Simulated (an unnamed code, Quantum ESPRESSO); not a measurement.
# Bilayer T-MoS2: surface electronic structure

Wanted: the bands by layer, the work function or ionisation potential, and valence spectra of bilayer T-MoS2.

Calculated with the unnamed code and Quantum ESPRESSO 7.5; DFT, LDA, plane-wave PAW, default files, scalar-relativistic, in the first sound run; inputs show where later runs differ.

The database entry behind the starting cell has ideal inner coordinates that were not refined, so it need not match the best structure at ambient conditions.

## (1) Set-up

The structure is trigonal, space group R-3m (No. 166). The conventional cell has a = 3.171 Å, b = 3.171 Å, c = 18.345 Å, α = 90.00°, β = 90.00°, γ = 120.00°. Mo has 6 S at 2.39 Å nearest. S has 3 Mo at 2.39 Å nearest. Farther neighbours and most contacts between anions are not listed.

## (2) The crystal that the slab is cut from

The crystal itself, as given and without relaxation, is the reference for what the surface changes.

input.yaml

```yaml
crystal:
  lattice:
    - [1.5855, 0.9153888518, 6.1149966667]
    - [-1.5855, 0.9153888518, 6.1149966667]
    - [0.0, -1.8307777036, 6.1149966667]
  atoms:
    - { symbol: Mo, position: [0.0, 0.0, 0.0] }
    - { symbol: S, position: [0.25, 0.25, 0.25] }
    - { symbol: S, position: [0.75, 0.75, 0.75] }
kpoints:
  mp_grid: { grid: [10, 10, 10] }
scf:
  occupations: { method: fermi_dirac, width: 0.02 }
  n_extra_bands: 12
hamiltonian:
  xc: lda
  pseudopotentials: { kind: paw }
output:
  forces: true
  stress: true
  efg: { contact_densities: true }
  dos:
    projected: true
    de: 0.05
    e_range: [-30, 12]
    nscf_kmesh: { grid: [14, 14, 14] }
```

The run is started by

```console
> dft run input.yaml --threads 8 --pin off --max-ram 14336MiB --backend cpu --events-out ev --progress --plain --runs-dir out
```

Numbers of over 12 decimals in the logs are rounded to 6 here.

What it wrote:

```text
basis.fft_grid_basis auto: the FFT boxes are laid along the combinations [[1, 0, -1], [0, 1, -1], [0, 0, 1]] of the cell's own vectors, 3.171, 3.171 and 6.383 Å long. The dense box has 24×24×45 points. Along the cell's own vectors, as sized, it would have 45×45×45, 3.52 times as many. Of the 12 symmetry operations that the crystal satisfies within crystal.symmetry.tolerance (time reversal apart; of a slab, those that [...]
scf.n_extra_bands = 12 over 13 filled bands (N_el = 26.0): the run solves 25 bands
Mo: output.efg is read without spin–orbit coupling, which moves field gradients at and beside such atoms by some per cent and up to a factor of two; PAW files take it under magnetization.noncollinear and magnetization.spin_orbit
Engine: dft, aarch64-unknown-linux-gnu
Pseudopotentials: kind: paw
Pseudopotential: Mo, paw, valence charge 14, recommended cutoff 420 eV (normal), Mo.paw
Pseudopotential: S, paw, valence charge 6, recommended cutoff 420 eV (normal), S.paw
Functional definition: SPW92
  exchange = slater_x
  correlation = pw_c
Crystal: 3 atoms, lattice volume = 53.250 Å³
Basis set: ecut = 420 eV, 1023 PW (Γ), FFT grids on a1−a3, a2−a3, a3
Bands: 25, of which v1, the nominal top of the filled ones, is band 13 counted from 1 (12 counted from 0)
Symmetry: 12 space group operations
Space group: R-3m (ITA 166), of the structure as read, at distance tolerance 3.8e-5 Å
k-points: 116 of 1000
Non-local potential: Mo, projectors of the file, l = 0: 3, l = 1: 2, l = 2: 2, l = 3: 1
Non-local potential: S, projectors of the file, l = 0: 2, l = 1: 2, l = 2: 2
PAW form: soft (Blöchl's): semilocal exchange-correlation on the pseudo side does not see the compensation charge
PAW frozen core: Mo, regenerated for the run's functional, and the local potential with it (the file was generated under x = pbe(κ = 0.804, μ = 0.219515), c = pbe(β = 0.066725))
PAW frozen core: S, regenerated for the run's functional, and the local potential with it (the file was generated under x = pbe(κ = 0.804, μ = 0.219515), c = pbe(β = 0.066725))
PAW one-centre angular grid: Mo, 590 points (default); XC on 64 Gauss nodes
PAW one-centre angular grid: S, 110 points (default); XC on 64 Gauss nodes
Initial density: superposition of atomic densities (neutral atoms: chi_scale 0, normalization atom), corrected by the library's trained network
Initial wavefunctions: pseudopotential atomic-orbital guess
Functional: x = slater, c = lda
SCF iter   1: F=—  HF=-6584.045373 eV  |F-HF|=—  |Δ(HF+E_count)|=         —  Δρ=7.44e-3  dr2=1.56e-2  ethr=1.77e-3  ⟨swp⟩=6.3  Hψ=15825  notcnv=0  defer=112
preconditioner: auto → LDOS  [metal: Δε(μ)=0.004 eV  Ē_g=13.184 eV  σ=0.020 eV  W_gap=0.05  n_scr=16 (ndim 8)  ℏωp=21.6 eV  f_vac=0.014  D(μ)=0.71/eV (n_scr^D=2)  β→1.0]
SCF iter   2: F=—  HF=-6584.043479 eV  |F-HF|=—  |Δ(HF+E_count)|=   1.89e-3  Δρ=2.69e-3  dr2=7.28e-3  ethr=5.98e-5  ⟨swp⟩=2.1  Hψ=5807  notcnv=0  defer=619
SCF iter   3: F=—  HF=-6584.041667 eV  |F-HF|=—  |Δ(HF+E_count)|=   1.81e-3  Δρ=6.52e-4  dr2=8.24e-4  ethr=2.80e-5  ⟨swp⟩=2.3  Hψ=3992  notcnv=0  defer=619
SCF iter   4: F=—  HF=-6584.041483 eV  |F-HF|=—  |Δ(HF+E_count)|=   1.83e-4  Δρ=1.99e-4  dr2=1.74e-5  ethr=3.17e-6  ⟨swp⟩=2.1  Hψ=2950  notcnv=0  defer=619
SCF iter   5: F=—  HF=-6584.041477 eV  |F-HF|=—  |Δ(HF+E_count)|=   6.31e-6  Δρ=4.01e-5  dr2=1.27e-6  ethr=6.67e-8  ⟨swp⟩=2.3  Hψ=3460  notcnv=0  defer=619
SCF iter   6: F=-6584.041477 eV  HF=-6584.041477 eV  |F-HF|=6.06e-9  |Δ(HF+E_count)|=   1.60e-7  Δρ=9.10e-6  dr2=3.70e-8  ethr=3.85e-10  ⟨swp⟩=8.3  Hψ=15043  notcnv=0
SCF 1 converged in 6 iterations: F = -6584.041477 eV  dr2 = 3.70e-8
  greatest PAW one-centre occupation: 0.999 electrons in one spin orbital (limit 2), on the Mo atom at site 0 (counted from 0), in its partial waves of l = 0
NSCF: frozen V_eff on 288 k-points
SCF converged after 6 iterations
Free energy (F): -6584.041477 eV
Harris-Foulkes:  -6584.041477 eV  (|F-HF|=6.06e-9)
Internal energy: -6584.040534 eV  (E = F + TS)
E sigma→0 (E₀):  -6584.041005 eV
Entropy (-TS):   -0.000943 eV (-0.314 meV/atom)
Fermi energy:    11.007982 eV
--- Per-component energies (eV) ---
  E_band       = -160.202449
  E_kinetic    = 658.766336
  E_local      = -1986.736444  (includes V_loc(G=0)·N_el)
  E_nonlocal   = 206.652016
  E_hartree    = 762.560279
  E_xc         = -376.203794
  E_vxc        = -405.770185  (∫ρ·V_xc dr)
  E_paw        = -4226.917713  (= ΣΔE_a)
  E_vpaw       = -158.238968  (= ΣTr[D̂ρ^β])
  E_aug_tail   = 0.000025  (compensation charges beyond the density's cutoff)
  E_ewald      = -1622.940449
  E_core_change = 0.779211  (= ΣΔE_core)
  E_smearing   = -0.000943  (= −TS)
  E_closure    = 0.000000  (closes the sum)
  Σ components = -6584.041477   (vs F -6584.041477, Δ=0.00e0)
--- Forces (eV/Å), atoms counted from 1 ---
  atom   1  Mo     0.00000000     0.00000000     0.00000000
  atom   2  S      0.00000000    -0.00000000    -0.57174016
  atom   3  S     -0.00000000     0.00000000     0.57174016
  max |Σ_I F_I| component: 1.11e-16 eV/Å
--- Stress (GPa, compression-positive) ---
       -1.488816       0.000000       0.000000
        0.000000      -1.488816      -0.000000
        0.000000      -0.000000       3.205134
  P = ⅓ Tr σ = 0.0758 GPa (0.758 kbar)
--- PAW observables at the nuclei: V_zz in 10²¹ V/m², potentials from the cell's mean, atoms counted from 1 ---
  atom   1  Mo V_zz =   -11.077721   η = 0.0000   by run symmetry: allowed
            electrostatic potential = -6351.474095 V   contact ρ = 592713.794973 e/Å³
  atom   2  S  V_zz =    -5.203916   η = 0.0000   by run symmetry: allowed
            electrostatic potential = -1636.954248 V   contact ρ = 19608.091297 e/Å³
  atom   3  S  V_zz =    -5.203916   η = 0.0000   by run symmetry: allowed
            electrostatic potential = -1636.954248 V   contact ρ = 19608.091297 e/Å³
--- Band table (eV; the first three rows and the last of 116) ---
  k-point 0: bands = [... 9 lower, 9.2222, 9.6842, 9.9003, 9.9003, 10.7373, 10.7373, 14.3449, 14.3449, ... 8 higher]
  k-point 1: bands = [... 9 lower, 8.9964, 9.3659, 9.4004, 9.8113, 10.9392, 11.2397, 13.8733, 14.2347, ... 8 higher]
  k-point 2: bands = [... 9 lower, 7.4192, 8.9256, 9.2740, 9.6194, 11.2796, 11.7340, 13.6665, 14.1249, ... 8 higher]
  k-point 115: bands = [... 9 lower, 7.0273, 9.9109, 9.9109, 10.6347, 10.6347, 10.9240, 14.4607, 14.4607, ... 8 higher]
```

Run time: 5.5 s. Hardware: 8 threads of Arm Neoverse N1, shared host; peak memory 0.53 GiB; 36 s of CPU time.

This step gave:

```yaml
free_energy: -6584.0415 eV
energy_at_zero_smearing: -6584.0410 eV
smearing_term_ts: 9.43e-4 eV
fermi_energy: 11.01 eV
symmetry_operations: 12
pressure: 0.07583 GPa
zero_of_energy: Fermi level
share_of_occupied_states_in_no_projected_shell: 0.011 of the occupied states in the window
dos_at_the_fermi_level: 1.101 states/eV/cell
```

Recipe: projected DOS times atomic cross section and asymmetry factor (unpolarised light, 54.7° from the beam), occupied states only, Fermi edge at 300 K, a Lorentzian width of 0.05 eV growing by 0.03 eV per eV of binding energy, and a resolution of 0.6 eV. Curves are cut 10 eV under the photon energy, above any shell that the free atom's threshold puts out of reach, or at the lower edge of the window: 11.2 eV at 21.2 eV, 16.6 eV at 150 eV, 16.6 eV at 1253.6 eV, 16.6 eV at 1486.7 eV and 16.6 eV at 5414.7 eV. Matrix elements of the solid and inelastic losses aren't modelled, nor non-dipole terms, which matter above 3 keV.

How the area divides among the shells (%):

| shell | 21.2 eV | 150 eV | 1253.6 eV | 1486.7 eV | 5414.7 eV |
| --- | --- | --- | --- | --- | --- |
| Mo 5s | 0.0 | 0.4 | 0.9 | 1.1 | 3.6 |
| Mo 4d | 72.7 | 22.7 | 44.9 | 43.3 | 23.6 |
| S 3s | 0.0 | 21.5 | 31.3 | 34.0 | 60.5 |
| S 3p | 27.2 | 55.3 | 22.7 | 21.3 | 11.9 |

At the Fermi level the DOS is 1.10 states/eV a cell, and on the broadened curves S 3p holds 50 % of the total there.

## (3) Relaxation

System of this step: MoS2. The cell holds 6 atoms: 4 S and 2 Mo. Its edges and angles: a = 3.171 Å, b = 3.171 Å, c = 24.172 Å, α = 90.0°, β = 90.0°, γ = 120.0°. It derives from MoS2. How the cell was made: sheets cut from a layered crystal; 2 sheets. Regions: L1, 1 atom (1 S); L2, 1 atom (1 Mo); L3, 1 atom (1 S); rest, 3 atoms (2 S and 1 Mo). Vacuum lies along c.

Levels and vacuum steps follow bond lengths, so the atoms are relaxed first. A dispersion term is on, which sets the spacing of the sheets. Its parameters are those fitted for PBE, a rough choice beside LDA, which binds strongly by itself.

input.yaml

```yaml
crystal:
  lattice:
    - [3.171, 0.0, 0.0]
    - [-1.5855, 2.746166555, 0.0]
    - [0.0, 0.0, 24.172495]
  atoms:
    - { symbol: S, position: [0.0, 0.0, 0.689730001] }
    - { symbol: Mo, position: [0.333333333, 0.666666667, 0.626486667] }
    - { symbol: S, position: [0.666666667, 0.333333333, 0.563243334] }
    - { symbol: S, position: [0.333333333, 0.666666667, 0.436756666] }
    - { symbol: Mo, position: [0.666666667, 0.333333333, 0.373513333] }
    - { symbol: S, position: [0.0, 0.0, 0.310269999] }
kpoints:
  mp_grid: { grid: [12, 12, 1] }
scf:
  occupations: { method: fermi_dirac, width: 0.02 }
  n_extra_bands: 8
hamiltonian:
  xc: lda
  pseudopotentials: { kind: paw }
  dispersion: d3bj
output:
  forces: true
  write_potential: true
  volumetric_format: []
relax:
  f_tol: 0.03
  max_steps: 45
  cell: { fix: [c, alpha, beta] }
```

What it wrote:

```text
Warning: the engine holds no damping parameters fitted to this dispersion correction and functional, so the run takes those fitted to pbe (hamiltonian.dispersion, under Limitations)
[...]
Crystal: 6 atoms, lattice volume = 210.496 Å³
Basis set: ecut = 420 eV, 4113 PW (Γ)
Bands: 34, of which v1, the nominal top of the filled ones, is band 26 counted from 1 (25 counted from 0)
Symmetry: 12 space group operations
[...]
k-points: 19 of 144
[...]
SCF iter   1: F=—  HF=-13170.136426 eV  |F-HF|=—  |Δ(HF+E_count)|=         —  Δρ=5.80e-3  dr2=4.02e-2  ethr=1.77e-3  ⟨swp⟩=11.5  Hψ=3842  notcnv=0
[...]
SCF iter   7: F=-13170.126452 eV  HF=-13170.126452 eV  |F-HF|=3.15e-8  |Δ(HF+E_count)|=   2.85e-7  Δρ=2.57e-6  dr2=5.24e-8  ethr=1.92e-10  ⟨swp⟩=10.8  Hψ=4846  notcnv=0
SCF 1 converged in 7 iterations: F = -13170.126452 eV  dr2 = 5.24e-8
[...]
relax step   1: F+E_penalty+E_count = -13170.12645210 eV  Δ(F+E_penalty+E_count) = +0.000e0 eV  max|allowed force component| = 6.060e-1 eV/Å  Δτ_max = 0.0000 Å  P = -1.443 GPa  Ω = 210.496 Å³  fix = [c, alpha, beta]  reactions: c +0.634 GPa  (7 SCF iters, dr2 threshold 1.00e-7 eV, accepted)
Crystal: 6 atoms, lattice volume = 194.966 Å³
Basis set: ecut = 420 eV, 3813 PW (Γ)
[...]
iter 1 solved again at ethr=3.77e-4 eV; its pass at ethr=3.10e-3 eV (dr2=1.96e-1 eV) is discarded
[...]
SCF iter   6: F=-13170.442024 eV  HF=-13170.442024 eV  |F-HF|=1.44e-9  |Δ(HF+E_count)|=   2.52e-6  Δρ=1.54e-5  dr2=4.47e-7  ethr=1.15e-9  ⟨swp⟩=12.6  Hψ=5653  notcnv=0
SCF 2 converged in 6 iterations: F = -13170.442024 eV  dr2 = 4.47e-7
relax step   2: F+E_penalty+E_count = -13170.44202431 eV  Δ(F+E_penalty+E_count) = -3.156e-1 eV  max|allowed force component| = 2.023e-1 eV/Å  Δτ_max = 0.1942 Å  P = -0.888 GPa  Ω = 194.966 Å³  energy of the carried Pulay correction = +6.916e-4 eV  fix = [c, alpha, beta]  reactions: c -1.564 GPa  (6 SCF iters, dr2 threshold 6.00e-7 eV, accepted)
Crystal: 6 atoms, lattice volume = 194.040 Å³
Basis set: ecut = 420 eV, 3753 PW (Γ)
[...]
SCF iter   7: F=-13170.455095 eV  HF=-13170.455095 eV  |F-HF|=1.06e-7  |Δ(HF+E_count)|=   1.79e-6  Δρ=1.27e-5  dr2=3.66e-7  ethr=1.15e-9  ⟨swp⟩=10.7  Hψ=5989  notcnv=0
SCF 3 converged in 7 iterations: F = -13170.455095 eV  dr2 = 3.66e-7
relax step   3: F+E_penalty+E_count = -13170.45509459 eV  Δ(F+E_penalty+E_count) = -1.307e-2 eV  max|allowed force component| = 1.948e-1 eV/Å  Δτ_max = 0.1940 Å  P = +0.300 GPa  Ω = 194.040 Å³  energy of the carried Pulay correction = +7.345e-4 eV  fix = [c, alpha, beta]  reactions: c +0.343 GPa  (7 SCF iters, dr2 threshold 6.00e-7 eV, accepted)
[...]
relax step   4: F+E_penalty+E_count = -13170.47197218 eV  Δ(F+E_penalty+E_count) = -1.688e-2 eV  max|allowed force component| = 1.308e-1 eV/Å  Δτ_max = 0.0839 Å  P = +0.440 GPa  Ω = 194.368 Å³  energy of the carried Pulay correction = +7.193e-4 eV  fix = [c, alpha, beta]  reactions: c +0.495 GPa  (6 SCF iters, dr2 threshold 6.00e-7 eV, accepted)
[...]
relax step   5: F+E_penalty+E_count = -13170.47402939 eV  Δ(F+E_penalty+E_count) = -2.057e-3 eV  max|allowed force component| = 9.691e-3 eV/Å  Δτ_max = 0.0109 Å  P = -0.008 GPa  Ω = 194.881 Å³  energy of the carried Pulay correction = +6.955e-4 eV  fix = [c, alpha, beta]  reactions: c -0.031 GPa  (5 SCF iters, dr2 threshold 6.00e-7 eV, accepted)
[...]
SCF iter   6: F=-13170.473466 eV  HF=-13170.473466 eV  |F-HF|=1.64e-11  |Δ(HF+E_count)|=  3.64e-12  Δρ=3.03e-8  dr2=3.11e-12  ethr=1.00e-12  ⟨swp⟩=8.5  Hψ=3665  notcnv=0
SCF 6 converged in 6 iterations: F = -13170.473466 eV  dr2 = 3.11e-12
relax step   6: F+E_penalty+E_count = -13170.47346598 eV  Δ(F+E_penalty+E_count) = +5.634e-4 eV  max|allowed force component| = 9.737e-3 eV/Å  Δτ_max = 0.0000 Å  P = -0.010 GPa  Ω = 194.881 Å³  fix = [c, alpha, beta]  reactions: c -0.032 GPa  stress off target by 1.37e-3 GPa on what of the cell is left free  SCF on the basis re-selected at this cell (its energy is not comparable with the rows above)  (6 SCF iters)
basis re-selected at this cell: Δ(F+E_penalty+E_count) = +5.634e-4 eV, ΔP = -0.002 GPa vs the last step (what re-selecting the basis moved, of the pressure what is left beyond the Pulay correction that the steps carried, after the strain that the cell walked since its last selection, with what the two solves' SCF thresholds leave and, on support functions, any second-order correction that the steps lacked; it is no m [...]
WARN: The output density's exchange-correlation potential varies sharply where the density is thin. Do not read a vacuum level from v_tot or v_xc, or from such a field of the output density. On a cell that repeats whose density bears no net charge and no dipole along the vacuum's axis use v_es (v_loc + v_h of the components); under efield.dipole_correction with no amplitude use v_es + v_field, which holds any externa [...]
SCF converged after 6 iterations
Free energy (F): -13170.473466 eV
[...]
Internal energy: -13170.468730 eV  (E = F + TS)
E sigma→0 (E₀):  -13170.471098 eV
Entropy (-TS):   -0.004736 eV (-0.789 meV/atom)
Fermi energy:    3.546581 eV
[...]
--- Forces (eV/Å), atoms counted from 1 ---
  atom   1  S     -0.00000000    -0.00000000    -0.00616251
  atom   2  Mo     0.00000000    -0.00000000     0.00908435
  atom   3  S      0.00000000    -0.00000000    -0.00973698
  atom   4  S      0.00000000     0.00000000     0.00973698
  atom   5  Mo     0.00000000     0.00000000    -0.00908435
  atom   6  S      0.00000000     0.00000000     0.00616251
  max |Σ_I F_I| component: 1.30e-18 eV/Å
--- Stress (GPa, compression-positive) ---
        0.001375       0.000000      -0.000000
        0.000000       0.001375       0.000000
       -0.000000       0.000000      -0.031872
  P = ⅓ Tr σ = -0.0097 GPa (-0.097 kbar)
--- Band table (eV; the first three rows and the last of 19) ---
  k-point 0: bands = [... 22 lower, 2.7880, 2.8147, 2.8147, 3.3644, 3.6930, 3.6930, 3.8942, 3.8942, ... 4 higher]
  k-point 1: bands = [... 22 lower, 2.3194, 2.3910, 2.4709, 3.0623, 3.9038, 4.0207, 4.1135, 4.2218, ... 4 higher]
  k-point 2: bands = [... 22 lower, 1.9059, 2.0190, 2.1099, 2.6524, 3.9036, 4.3541, 4.3692, 4.6179, ... 4 higher]
  k-point 18: bands = [... 22 lower, 0.2034, 0.2034, 3.4647, 3.9851, 3.9851, 4.3456, 4.9226, 4.9226, ... 4 higher]
--- Relaxed structure (5 steps of the walk, 5 accepted, 1 SCFs on fresh bases) ---
  F+E_penalty+E_count = -13170.47346598 eV   max|allowed force component| = 9.737e-3 eV/Å   (the final SCF, on the basis selected at the relaxed cell)
  cell:  # Å, volume = 194.8805 Å³
    - [3.051112, 0, 0]
    - [-1.525556, 2.642340, 0]
    - [0, 0, 24.172495]
  atoms:
    - { symbol: S, position: [-3.2534810528954715e-18, 0, 0.683964] }
    - { symbol: Mo, position: [0.333333, 0.666667, 0.617572] }
    - { symbol: S, position: [0.666667, 0.333333, 0.550662] }
    - { symbol: S, position: [0.333333, 0.666667, 0.449338] }
    - { symbol: Mo, position: [0.666667, 0.333333, 0.382428] }
    - { symbol: S, position: [3.253481052895574e-18, 0, 0.316036] }
```

It took 12 s on 8 threads; peak memory 0.76 GiB.

Step by step:

| step | energy less that of the first step (eV) | largest force component (eV/Å) | pressure (GPa) | volume (Å³) |
| --- | --- | --- | --- | --- |
| 1 | 0.0000 | 0.6060 | -1.44 | 210.50 |
| 2 | -0.3156 | 0.2023 | -0.89 | 194.97 |
| 3 | -0.3286 | 0.1948 | 0.30 | 194.04 |
| 4 | -0.3455 | 0.1308 | 0.44 | 194.37 |
| 5 | -0.3476 | 0.0097 | -0.01 | 194.88 |
| 6* | -0.3470 | 0.0097 | -0.01 | 194.88 |

Relaxation steps marked * repeat the geometry before them on a plane-wave basis chosen anew for their cell, so energy and pressure can jump there.

Forces are held to the 12 operations that the run works with; a distortion that breaks them can't arise in this run.

| cell as run | before | after | change |
| --- | --- | --- | --- |
| a (Å) | 3.171 | 3.051 | -3.8 % |
| b (Å) | 3.171 | 3.051 | -3.8 % |

The atoms that moved most (Å, along periodic axes as changes of fractional coordinates times the final cell, across vacuum about the mean position):

| atom | dx | dy | dz | length |
| --- | --- | --- | --- | --- |
| S4 | 0.000 | 0.000 | 0.304 | 0.304 |
| S3 | 0.000 | 0.000 | -0.304 | 0.304 |
| Mo5 | 0.000 | 0.000 | 0.215 | 0.215 |
| Mo2 | 0.000 | 0.000 | -0.215 | 0.215 |
| S1 | 0.000 | 0.000 | -0.139 | 0.139 |
| S6 | 0.000 | 0.000 | 0.139 | 0.139 |

Final coordinates:

```cif
data_structure
_symmetry_space_group_name_H-M 'P 1'
_symmetry_Int_Tables_number 1
_cell_length_a 3.0511
_cell_length_b 3.0511
_cell_length_c 24.1725
_cell_angle_alpha 90.000
_cell_angle_beta 90.000
_cell_angle_gamma 120.000
_cell_volume 194.88
loop_
_atom_site_label
_atom_site_type_symbol
_atom_site_fract_x
_atom_site_fract_y
_atom_site_fract_z
_atom_site_occupancy
S1 S 0.00000 0.00000 0.68396 1
Mo2 Mo 0.33333 0.66667 0.61757 1
S3 S 0.66667 0.33333 0.55066 1
S4 S 0.33333 0.66667 0.44934 1
Mo5 Mo 0.66667 0.33333 0.38243 1
S6 S 0.00000 0.00000 0.31604 1
```

Numbers from this step:

* free energy: -13170.4735 eV
* energy at zero smearing: -13170.4711 eV
* smearing term TS: 0.004736 eV
* Fermi energy: 3.547 eV
* pressure: -0.009708 GPa
* work function, upper face: 5.328 eV
* work function, lower face: 5.328 eV

The relaxation ends with a largest force component of 0.0097 eV/Å.

(Continued in part 2 of 5.)

[Logs are printed without paths, hosts, clocks, repeated set-up lines and the standing remarks that a program may print on its own settings, such as how far it seeks lower states.]

[Hosts, paths, dates, database ids (printed as entryN), source tags and the programs' standing remarks are cut or masked in the printed files.]

[Maps of the electrostatic potential energy from the unnamed code leave out the sawtooth potential of an applied field or a dipole correction, so their vacuum need not be flat; work functions include it.]
